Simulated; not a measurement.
# BeSe (F-43m): phonons against volume, part 2 of 4

Wanted: mode Grüneisen parameters of BeSe and a free-energy fit over volumes.

Measurements to reproduce:
- bulk modulus 92 GPa near room temperature (given in “High-Throughput Prediction of Finite-Temperature Properties using the Quasi-Harmonic Approximation”, 2016, arXiv:1603.06924)

DFT PBE, scalar-relativistic, plane waves, PAW.

So far. Step 2 (Probe on a coarse mesh): The start is under 5.4 GPa at this level and looks like an insulator or semiconductor on this mesh. Step 4 (Tight relaxation): The residual pressure is 0.0072 GPa, small enough for phonons.

The database entry behind the starting cell differs from later determinations by our own check (about 1.3 % short), so it need not match the best structure at ambient conditions.

**5. Phonons, V/V0 1**

Phonons at this volume give one point of F(V, T); meshes stay fixed along the series.

input.yaml

```yaml
crystal:
  lattice:
    - [0.0, 2.5888345889, 2.5888345889]
    - [2.5888345889, 0.0, 2.5888345889]
    - [2.5888345889, 2.5888345889, 0.0]
  atoms:
    - { symbol: Be, position: [0.0, 0.0, 0.0] }
    - { symbol: Se, position: [0.25, 0.25, 0.25] }
kpoints:
  mp_grid: { grid: [8, 8, 8] }
hamiltonian:
  xc: pbe
scf:
  occupations: { method: fixed }
output:
  eigenvalues: true
phonons:
  method: dfpt
  dielectric: true
  rigid_motions: translations
  qmesh: [4, 4, 4]
  temperatures: { t_max: 1000, t_step: 50 }
  qpath:
    path:
      - [[0.0, 0.0, 0.0], [-0.5, -0.5, 0.0], [-0.375, -0.375, 0.25]]
      - [[-0.375, 0.0, 0.375], [0.0, 0.0, 0.0], [0.0, 0.0, 0.5], [-0.5, -0.25, 0.25], [-0.5, -0.5, 0.0]]
    npoints: 10
```

Launch:

```console
$ dft run input.yaml --threads 2 --pin off --max-ram 5120MiB --backend cpu --events-out ev --progress --plain --runs-dir out
```

Numbers of over 12 decimals in the logs are rounded to 6 here.

The log of the run:

```text
Warning: phonons: the dynamical matrix that this run interpolates holds no multipole term above the dipole-dipole one, and a site of this crystal is no centre of inversion, so its interpolated transverse optical and acoustic branches and sound speeds can stay off near Gamma, and the density of states and the thermodynamics with them. What a run solves at a wave vector of phonons.qpoints, Gamma apart, where the deck admits one, is free of this, and under fd what a larger phonons.supercell samples
[...]
Crystal: 2 atoms, lattice volume = 34.701 Å³
Basis set: ecut = 420 eV, 645 PW (Γ), exchange–correlation on 50×50×50 points (8 copies of the dense FFT grid, shifted against one another)
Bands: 13, of which v1, the nominal top of the filled ones, is band 9 counted from 1 (8 counted from 0)
Symmetry: 24 space group operations
k-points: 95 of 512 (irreducible under 4 space group operations, time reversal used)
[...]
SCF iter   1: F=—  HF=-5563.437258 eV  |F-HF|=—  |Δ(HF+E_count)|=         —  Δρ=4.15e-4  dr2=2.00e-5  ethr=1.77e-3  ⟨swp⟩=5.0  Hψ=6517  notcnv=0  defer=172
[...]
SCF iter   9: F=-5563.437277 eV  HF=-5563.437277 eV  |F-HF|=2.73e-12  |Δ(HF+E_count)|=  5.00e-11  Δρ=6.68e-8  dr2=2.54e-12  ethr=1.00e-12  ⟨swp⟩=7.0  Hψ=6743  notcnv=0
SCF 1 converged in 9 iterations: F = -5563.437277 eV  dr2 = 2.54e-12
[...]
DFPT response loops at Γ: preconditioner auto → none (the input reference at scf.mixing.eps_inf says where Resta's filter doesn't serve); β = 0.50; Broyden in place of MSR1
── the response to a field inside a basis, on 8×8×8 k-points: an SCF that follows is theirs, and a resumed run solves both again ──
Bands: 10, of which v1, the nominal top of the filled ones, is band 9 counted from 1 (8 counted from 0)
k-points: 60 of 512 (irreducible under 6 space group operations, time reversal used)
[...]
Eigensolver: Dense (60 Hₖ)
SCF iter   1: F=—  HF=-5563.436348 eV  |F-HF|=—  |Δ(HF+E_count)|=         —  Δρ=7.67e-5  dr2=5.12e-7  ethr=1.00e-1
[...]
SCF iter   3: F=-5563.436349 eV  HF=-5563.436349 eV  |F-HF|=5.59e-8  |Δ(HF+E_count)|=   4.68e-7  Δρ=1.45e-5  dr2=2.43e-8  ethr=8.78e-10
SCF 1 converged in 3 iterations: F = -5563.436349 eV  dr2 = 2.43e-8
[...]
NSCF: frozen V_eff on 29 k-points
[...]
DFPT response loops at q = (0, 0, -0.5) (fractional): preconditioner auto → Resta (q_TF=auto, 2.446 Å⁻¹)  ε∞=4.7 (no band partly filled); β = 1.00, the filter's whole step (`scf.mixing.beta` (0.50) is not read by the response loops at its default; to damp them type it under 1.00, their step now; it binds the ground state too); Broyden in place of MSR1
[...]
SCF converged after 9 iterations
Free energy (F): -5563.437277 eV
[...]
Internal energy: -5563.437277 eV  (E = F + TS)
E sigma→0 (E₀):  -5563.437277 eV
Fermi energy:    6.721959 eV
[...]
--- Band table (eV; the first three rows and the last of 95) ---
  k-point 0: bands = [... 5 lower, -6.9533, 6.7220, 6.7220, 6.7220, 10.9450, 11.7462, 11.7462, 11.7462]
  k-point 1: bands = [... 5 lower, -6.8046, 5.4344, 6.5182, 6.5182, 11.2236, 12.0861, 12.0861, 12.7799]
  k-point 2: bands = [... 5 lower, -6.4012, 3.3891, 6.1157, 6.1157, 11.1478, 12.6242, 12.6242, 14.9338]
  k-point 94: bands = [... 5 lower, -5.1865, 2.3959, 3.0221, 3.5241, 12.8548, 13.7896, 14.1093, 14.6394]
--- Phonons (Γ-DFPT): 2 representative perturbations + reference, on 95 of 512 k-points (Σ response iterations 6) ---
  k mesh reduced under 4 symmetry operations, with k and −k counted as one. Each operation leaves every solved perturbation unchanged. A smaller set is not considered because the run solves the response to a homogeneous field
  ASR residual: 3.024e-5 → 0.000e0 eV/Å²; symmetrization residual: 4.160e-7 eV/Å²
  ASR residual per site (eV/Å²): 1.83e-5 3.02e-5
  Γ frequencies (cm⁻¹): 0.00 0.00 0.00 491.65 491.65 491.65
  ε∞ (high-frequency dielectric tensor):
        6.003098     0.000000    -0.000000
        0.000000     6.003098     0.000000
       -0.000000     0.000000     6.003098
  ε⁰ (static dielectric tensor: ions relaxed, cell fixed):
        7.788763     0.000000    -0.000000
        0.000000     7.788763     0.000000
       -0.000000     0.000000     7.788763
  ε⁰ − ε∞ (ionic part):
        1.785664     0.000000    -0.000000
        0.000000     1.785664     0.000000
       -0.000000     0.000000     1.785664
  softest optical mode at Γ: 491.65 cm⁻¹; the repairs (sum rule, projections) moved no ω² at Γ by more than (0.79 cm⁻¹)²
  Born effective charges Z* (e; rows j = field, columns β = displacement):
    site 0:
         1.56916    0.00000   -0.00000
        -0.00000    1.56916    0.00000
        -0.00000    0.00000    1.56916
    site 1:
        -1.56916   -0.00000    0.00000
         0.00000   -1.56916   -0.00000
         0.00000   -0.00000   -1.56916
  Z* charge neutrality: 1.333e-4 e pre-enforcement
  solved inside a basis spanned on kpoints, on 8×8×8 k-points, its susceptibility summed on 12×12×12: ε∞ is read to err by 1.5e-2, Z* by 1.7e-2 e (field_mesh: kpoints solves on kpoints); Z* is corrected for what the basis lacks
  optical modes at Γ without the LO–TO term, one row a degenerate level:
      ω (cm⁻¹)  modes    IR ((D/Å)²/amu)
        491.65      3            21.0677
  optical modes at Γ + LO–TO along q̂ = [1.0000, 0.0000, 0.0000]:
      ω (cm⁻¹)  modes    IR ((D/Å)²/amu)
        491.65      2            14.0451
        560.02      1             7.0226
  optical modes at Γ + LO–TO along q̂ = [0.0000, 1.0000, 0.0000]:
      ω (cm⁻¹)  modes    IR ((D/Å)²/amu)
        491.65      2            14.0451
        560.02      1             7.0226
  optical modes at Γ + LO–TO along q̂ = [0.0000, 0.0000, 1.0000]:
      ω (cm⁻¹)  modes    IR ((D/Å)²/amu)
        491.65      2            14.0451
        560.02      1             7.0226
--- Phonons (arbitrary-q DFPT): 8 irreducible q on the 4×4×4 mesh ---
  q = [0.0000, 0.0000, 0.0000] (star 1, of the zone-centre solve; hermiticity 1.16e-7, symmetrization 4.21e-13): -0.00 -0.00 0.00 491.65 491.65 491.65
  q = [0.0000, 0.0000, 0.2500] (star 8, 2 solved perturbations on 288 of 512 k-point pairs; hermiticity 4.11e-8, symmetrization 1.61e-12): 77.45 77.45 155.22 480.16 480.16 555.85
[...]
q = [0.0000, 0.2500, 0.2500] (star 6, 4 solved perturbations in 528 linear systems a pass and spin channel, the states on 164 of 512 k-point pairs; hermiticity 9.00e-8, symmetrization 3.15e-13): 106.87 106.87 156.87 460.72 460.72 575.29
[...]
sum rule: each row above includes the acoustic sum rule's correction from the zone centre's row sums; it moved no ω² by more than (0.74 cm⁻¹)²
  mesh force constants: q→R imaginary residual 1.25e-18; ASR residual 3.024e-5 → 0.000e0 eV/Å²; symmetrization residual 7.105e-15 eV/Å²
  interpolated dispersion: 63 rows × 6 modes
  density of states and harmonic sums: on the 24×24×24 q-mesh, interpolated from the force constants of a 4×4×4 supercell (with the dipole–dipole term)
  largest difference from the sums on the solved wave vectors: F 1.07e-2 eV, S 1.47e-5 and C_V 4.00e-6 eV/K
  zero-point energy: 0.118875 eV/cell   skipped modes (ω ≤ 0): 3   left out of the sums: 3.62e-5 of the cell's modes: C_V's classical limit lies that fraction below 3 k_B per atom; for a crystal, a wire or a layer, F and S can be off by more, and a phonons.interpolated_qmesh denser along its periods is the remedy for the sampling
```

Run time: 2.4 min. Hardware: 2 threads of Arm Neoverse V2, shared host; peak memory 0.81 GiB; 4 min of CPU time.

Numbers from this step:

| Property | Result |
| --- | --- |
| Γ frequencies | 0, 0, 0, 491.6, 491.6, 491.6 cm⁻¹ (negative: imaginary) |
| lowest frequency on the path | 0 cm⁻¹ |
| zero-point energy | 0.1189 eV/cell |
| point group | -43m |
| highest frequency | 596.6 cm⁻¹ |
| Debye temperature from the second moment | 679 K |

LO-TO term included. Phonon branches along the path, in cm⁻¹:

| point | branch 1 | branch 2 | branch 3 | branch 4 | branch 5 | branch 6 |
| --- | --- | --- | --- | --- | --- | --- |
| Γ | 0 | 0 | 0 | 492 | 492 | 560 |
| halfway | 107 | 107 | 157 | 461 | 461 | 575 |
| X | 141 | 141 | 217 | 442 | 442 | 597 |
| halfway | 140 | 154 | 212 | 444 | 444 | 581 |
| U | 135 | 177 | 201 | 449 | 451 | 550 |
| jump to K | 135 | 177 | 201 | 449 | 451 | 550 |
| halfway | 91 | 125 | 162 | 477 | 481 | 539 |
| Γ | 0 | 0 | 0 | 492 | 492 | 560 |
| halfway | 78 | 78 | 155 | 480 | 480 | 556 |
| L | 101 | 101 | 216 | 476 | 476 | 552 |
| halfway | 126 | 152 | 206 | 456 | 477 | 528 |
| W | 162 | 174 | 192 | 443 | 478 | 519 |
| halfway | 152 | 153 | 208 | 442 | 451 | 566 |
| X | 141 | 141 | 217 | 442 | 442 | 597 |

The phonon branches as a text plot (rows in cm⁻¹):

```
    584 |      *********                                      ***
    559 |******         ***      ******************          *
    534 |                  ******                  *****   **
    510 |                                               ***
    485 |****                  *****************************
    460 |    ****        *******                    ****    ***
    435 |        ********                               *********
    410 |
    385 |
    360 |
    336 |
    311 |
    286 |
    261 |
    236 |
    211 |         *********                    *********    *****
    186 |       **        ******             **         ****
    162 |      *       ***   ** *           *         ********
    137 |    **  ***********   ***         *        *****     ***
    112 |   *  **           **** ***      *     ******
     87 |    **                 *****       ****
     62 |  **                     ***    ***
     37 | **                        **  **
     12 |**                          ****
         Γ           X  U|K            Γ         L        W     X
```

Tetrahedra on 24 24 24, mean over bins of 5 cm⁻¹. The phonon density of states by wavenumber; read off at these points:

| wavenumber (cm⁻¹) | phonon density of states (1/cm⁻¹/cell) |
| --- | --- |
| 2 | 0 |
| 18 | 1.9e-4 |
| 32 | 7.4e-4 |
| 52 | 0.00206 |
| 68 | 0.00377 |
| 82 | 0.00673 |
| 98 | 0.0140 |
| 118 | 0.0247 |
| 132 | 0.0303 |
| 138 | 0.0338 |
| 148 | 0.0251 |
| 162 | 0.0186 |
| 178 | 0.0142 |
| 198 | 0.0413 |
| 212 | 0.0116 |
| 228 | 0 |
| 242 | 0 |
| 258 | 0 |
| 278 | 0 |
| 292 | 0 |
| 308 | 0 |
| 322 | 0 |
| 342 | 0 |
| 358 | 0 |
| 372 | 0 |
| 388 | 0 |
| 402 | 0 |
| 422 | 0 |
| 438 | 0 |
| 452 | 0.0365 |
| 468 | 0.0420 |
| 478 | 0.0883 |
| 482 | 0.0233 |
| 502 | 0 |
| 518 | 1.3e-4 |
| 532 | 0.0227 |
| 548 | 0.0225 |
| 568 | 0.00819 |
| 582 | 0.00364 |
| 598 | 9.0e-5 |

Harmonic. Thermo, by row:

| T (K) | F_vib (meV/atom) | S (J/mol-atom/K) | C_V (J/mol-atom/K) |
| --- | --- | --- | --- |
| 0 | 59.44 | 0 | 0 |
| 50 | 59.24 | 1.49 | 3.794 |
| 100 | 57.34 | 5.953 | 9.224 |
| 150 | 53.08 | 10.45 | 13.09 |
| 200 | 46.56 | 14.66 | 16.15 |
| 250 | 37.95 | 18.51 | 18.37 |
| 300 | 27.44 | 22.01 | 19.93 |
| 350 | 15.2 | 25.17 | 21.03 |
| 400 | 1.4 | 28.03 | 21.82 |
| 450 | -13.81 | 30.64 | 22.41 |
| 500 | -30.31 | 33.02 | 22.85 |
| 550 | -48 | 35.22 | 23.18 |
| 600 | -66.78 | 37.24 | 23.45 |
| 650 | -86.57 | 39.13 | 23.66 |
| 700 | -107.3 | 40.89 | 23.82 |
| 750 | -128.9 | 42.54 | 23.96 |
| 800 | -151.4 | 44.09 | 24.08 |
| 850 | -174.6 | 45.55 | 24.17 |
| 900 | -198.6 | 46.93 | 24.25 |
| 950 | -223.2 | 48.25 | 24.32 |
| 1000 | -248.6 | 49.5 | 24.38 |

The modes has structure finer than the step of the table below, so its rows give means over 20 cm⁻¹, whole bins alone (the curve runs from -10 to 624 cm⁻¹). Peaks (cm⁻¹: height): Be 476.5: 0.0574, 536.3: 0.0216; Se 137.6: 0.0296, 197.4: 0.0334, 476.5: 0.00466.

Phonopy on the run's constants, 19x19x19 mesh, Gaussian sigma 4.5 cm⁻¹. The modes by wavenumber; means over each step; values in 1/cm⁻¹/cell:

| wavenumber (cm⁻¹) | Be | Se |
| --- | --- | --- |
| 0 | 0 | 2.1e-5 |
| 20 | 2.9e-5 | 2.6e-4 |
| 40 | 1.2e-4 | 0.00108 |
| 60 | 2.9e-4 | 0.00269 |
| 80 | 5.9e-4 | 0.00588 |
| 100 | 0.00141 | 0.0153 |
| 120 | 0.00198 | 0.0236 |
| 140 | 0.00204 | 0.0273 |
| 160 | 0.00121 | 0.0191 |
| 180 | 6.4e-4 | 0.0148 |
| 200 | 3.8e-4 | 0.0267 |
| 220 | 3.0e-5 | 0.00444 |
| 240 | 0 | 8.3e-7 |
| 260 | 0 | 0 |
| 280 | 0 | 0 |
| 300 | 0 | 0 |
| 320 | 0 | 0 |
| 340 | 0 | 0 |
| 360 | 0 | 0 |
| 380 | 0 | 0 |
| 400 | 0 | 0 |
| 420 | 4.1e-5 | 3.9e-6 |
| 440 | 0.0169 | 0.00140 |
| 460 | 0.0369 | 0.00293 |
| 480 | 0.0375 | 0.00312 |
| 500 | 0.00119 | 1.2e-4 |
| 520 | 0.00809 | 1.0e-4 |
| 540 | 0.0212 | 4.1e-4 |
| 560 | 0.0145 | 5.7e-4 |
| 580 | 0.00444 | 8.4e-5 |
| 600 | 6.0e-4 | 2.7e-6 |

Born charge (rows field, columns displacement) (e), principal values of the symmetric part by kind of site:

| atom | atoms with these values | low | middle | high | mean |
| --- | --- | --- | --- | --- | --- |
| Be1 | 1 | 1.57 | 1.57 | 1.57 | 1.57 |
| Se2 | 1 | -1.57 | -1.57 | -1.57 | -1.57 |

In full for Se2:

```
-1.57  0.00  0.00
 0.00 -1.57  0.00
 0.00  0.00 -1.57
```

ε∞:

```
6.00 0.00 0.00
0.00 6.00 0.00
0.00 0.00 6.00
```

No LO-TO term. Modes at Γ, with each element's share of the kinetic energy:

| mode | frequency (cm⁻¹) | symmetry | Be % | Se % |
| --- | --- | --- | --- | --- |
| 1 | 0.0 | T2 | 10 | 90 |
| 2 | 0.0 | T2 | 10 | 90 |
| 3 | 0.0 | T2 | 10 | 90 |
| 4 | 491.7 | T2 | 90 | 10 |
| 5 | 491.7 | T2 | 90 | 10 |
| 6 | 491.7 | T2 | 90 | 10 |

Displacements in mode 6 (491.7 cm⁻¹), the largest set to 1:
```
Be1  0.00  1.00  0.50
Se2  0.00 -0.11 -0.06
```

No mode is imaginary beyond numerical noise at the solved wavevectors.

**6. Single point at a scaled cell, V/V0 1.015**

Symmetry fixes every atom, so a single point at the scaled cell gives the energy and pressure of this member.

The cell differs from the one that the last finished run ended in (a 3.661 → 3.679 Å, b 3.661 → 3.679 Å, c 3.661 → 3.679 Å).

input.yaml, the sections that differ from step 5:

```yaml
crystal:
  lattice:
    - [0.0, 2.601714575, 2.601714575]
    - [2.601714575, 0.0, 2.601714575]
    - [2.601714575, 2.601714575, 0.0]
  atoms:
    - { symbol: Be, position: [0.0, 0.0, 0.0] }
    - { symbol: Se, position: [0.25, 0.25, 0.25] }
output:
  forces: true
  stress: true
  eigenvalues: true
# kpoints, hamiltonian, scf: as in step 5
# phonons: removed
```

The log of the run:

```text
[...]
Crystal: 2 atoms, lattice volume = 35.222 Å³
Basis set: ecut = 420 eV, 701 PW (Γ), exchange–correlation on 50×50×50 points (8 copies of the dense FFT grid, shifted against one another)
Bands: 13, of which v1, the nominal top of the filled ones, is band 9 counted from 1 (8 counted from 0)
Symmetry: 24 space group operations
[...]
k-points: 29 of 512 (time reversal used)
[...]
SCF iter   1: F=—  HF=-5563.435420 eV  |F-HF|=—  |Δ(HF+E_count)|=         —  Δρ=4.39e-4  dr2=3.34e-5  ethr=1.77e-3  ⟨swp⟩=4.9  Hψ=1985  notcnv=0  defer=48
[...]
SCF iter   6: F=-5563.435513 eV  HF=-5563.435513 eV  |F-HF|=8.04e-10  |Δ(HF+E_count)|=   2.78e-8  Δρ=1.01e-6  dr2=1.31e-10  ethr=6.20e-11  ⟨swp⟩=5.0  Hψ=1801  notcnv=0
SCF 1 converged in 6 iterations: F = -5563.435513 eV  dr2 = 1.31e-10
[...]
SCF converged after 6 iterations
Free energy (F): -5563.435513 eV
[...]
Internal energy: -5563.435513 eV  (E = F + TS)
E sigma→0 (E₀):  -5563.435513 eV
Fermi energy:    6.532530 eV
[...]
--- Stress (GPa, compression-positive) ---
       -1.079911       0.000000      -0.000000
       -0.000000      -1.079911       0.000000
       -0.000000       0.000000      -1.079911
  P = ⅓ Tr σ = -1.0799 GPa (-10.799 kbar)
--- Band table (eV; the first three rows and the last of 29) ---
  k-point 0: bands = [... 5 lower, -7.0499, 6.5325, 6.5325, 6.5325, 10.6479, 11.5571, 11.5571, 11.5571]
  k-point 1: bands = [... 5 lower, -6.9046, 5.2623, 6.3338, 6.3338, 10.9735, 11.8903, 11.8903, 12.5250]
  k-point 2: bands = [... 5 lower, -6.5113, 3.2492, 5.9399, 5.9399, 10.9094, 12.4218, 12.4218, 14.6453]
  k-point 28: bands = [... 5 lower, -5.3341, 2.2653, 2.9085, 3.4029, 12.6498, 13.5477, 13.9172, 14.3636]
```

The job ended after 1.1 s (2 threads; peak memory 0.27 GiB).

Numbers from this step:

| Property | Result |
| --- | --- |
| pressure | -1.080 GPa |
| gap on the k-mesh | 2.705 eV |
| volume per atom | 17.61 Å³ |

At this level the gap is 2.70 eV on the k-mesh of the self-consistent run, which can miss the band edges.

**7. Phonons, V/V0 1.015**

The same q-mesh and k-mesh are kept at every volume, so that much of their error can cancel in the differences.

input.yaml, the sections that differ from step 6:

```yaml
output:
  eigenvalues: true
phonons:
  method: dfpt
  dielectric: true
  rigid_motions: translations
  qmesh: [4, 4, 4]
  temperatures: { t_max: 1000, t_step: 50 }
  qpath:
    path:
      - [[0.0, 0.0, 0.0], [-0.5, -0.5, 0.0], [-0.375, -0.375, 0.25]]
      - [[-0.375, 0.0, 0.375], [0.0, 0.0, 0.0], [0.0, 0.0, 0.5], [-0.5, -0.25, 0.25], [-0.5, -0.5, 0.0]]
    npoints: 10
# crystal, kpoints, hamiltonian, scf: as in step 6
```

The log of the run:

```text
[...]
Crystal: 2 atoms, lattice volume = 35.222 Å³
Basis set: ecut = 420 eV, 701 PW (Γ), exchange–correlation on 50×50×50 points (8 copies of the dense FFT grid, shifted against one another)
Bands: 13, of which v1, the nominal top of the filled ones, is band 9 counted from 1 (8 counted from 0)
Symmetry: 24 space group operations
k-points: 95 of 512 (irreducible under 4 space group operations, time reversal used)
[...]
optical modes at Γ + LO–TO along q̂ = [0.0000, 1.0000, 0.0000]:
      ω (cm⁻¹)  modes    IR ((D/Å)²/amu)
        481.36      2            14.4180
        551.92      1             7.2090
  optical modes at Γ + LO–TO along q̂ = [0.0000, 0.0000, 1.0000]:
      ω (cm⁻¹)  modes    IR ((D/Å)²/amu)
        481.36      2            14.4180
        551.92      1             7.2090
--- Phonons (arbitrary-q DFPT): 8 irreducible q on the 4×4×4 mesh ---
[...]
interpolated dispersion: 63 rows × 6 modes
[...]
[key lines of the parts left out:]
SCF converged after 7 iterations
Free energy (F): -5563.435513 eV
Fermi energy:    6.532536 eV
```

The job ended after 2.4 min (2 threads; peak memory 0.81 GiB).

No mode is imaginary beyond numerical noise at the solved wavevectors. The highest zone-centre mode (no LO–TO term) moved by -2.1 % for a volume change of +1.5 %.

**8. Single point at a scaled cell, V/V0 0.985**

Symmetry fixes every atom, so a single point at the scaled cell gives the energy and pressure of this member.

The cell differs from the one that the last finished run ended in (a 3.679 → 3.643 Å, b 3.679 → 3.643 Å, c 3.679 → 3.643 Å).

input.yaml, the sections that differ from step 7:

```yaml
crystal:
  lattice:
    - [0.0, 2.5758251503, 2.5758251503]
    - [2.5758251503, 0.0, 2.5758251503]
    - [2.5758251503, 2.5758251503, 0.0]
  atoms:
    - { symbol: Be, position: [0.0, 0.0, 0.0] }
    - { symbol: Se, position: [0.25, 0.25, 0.25] }
output:
  forces: true
  stress: true
  eigenvalues: true
  write_density: true
  write_potential: true
  elf: true
  volumetric_format: npy
# kpoints, hamiltonian, scf: as in step 7
# phonons: removed
```

The log of the run:

```text
[...]
Crystal: 2 atoms, lattice volume = 34.181 Å³
Basis set: ecut = 420 eV, 645 PW (Γ), exchange–correlation on 50×50×50 points (8 copies of the dense FFT grid, shifted against one another)
Bands: 13, of which v1, the nominal top of the filled ones, is band 9 counted from 1 (8 counted from 0)
Symmetry: 24 space group operations
[...]
k-points: 29 of 512 (time reversal used)
[...]
--- Band table (eV; the first three rows and the last of 29) ---
  k-point 0: bands = [... 5 lower, -6.8544, 6.9172, 6.9172, 6.9172, 11.2511, 11.9403, 11.9403, 11.9403]
  k-point 1: bands = [... 5 lower, -6.7022, 5.6117, 6.7082, 6.7082, 11.4776, 12.2872, 12.2872, 13.0457]
  k-point 2: bands = [... 5 lower, -6.2884, 3.5332, 6.2969, 6.2969, 11.3924, 12.8323, 12.8323, 15.2308]
  k-point 28: bands = [... 5 lower, -5.0346, 2.5306, 3.1390, 3.6487, 13.0657, 14.0380, 14.3066, 14.9221]
[key lines of the parts left out:]
SCF converged after 6 iterations
Free energy (F): -5563.435377 eV
Fermi energy:    6.917179 eV
P = ⅓ Tr σ = 1.1776 GPa (11.776 kbar)
```

Wall time 1.4 s (2 threads); peak memory 0.28 GiB.

The run ends at a pressure of 1.18 GPa.

(Part 2 of 4 ends here.)

[Logs are printed without paths, hosts, clocks, repeated set-up lines and the standing remarks that a program may print on its own settings, such as how far it seeks lower states.]

[Hosts, paths, dates, database ids (printed as entryN), source tags and the programs' standing remarks are cut or masked in the printed files.]

[A step with changed settings may run another functional than the one named; its input shows which.]

[Of the runs on displaced cells, only some may be shown.]
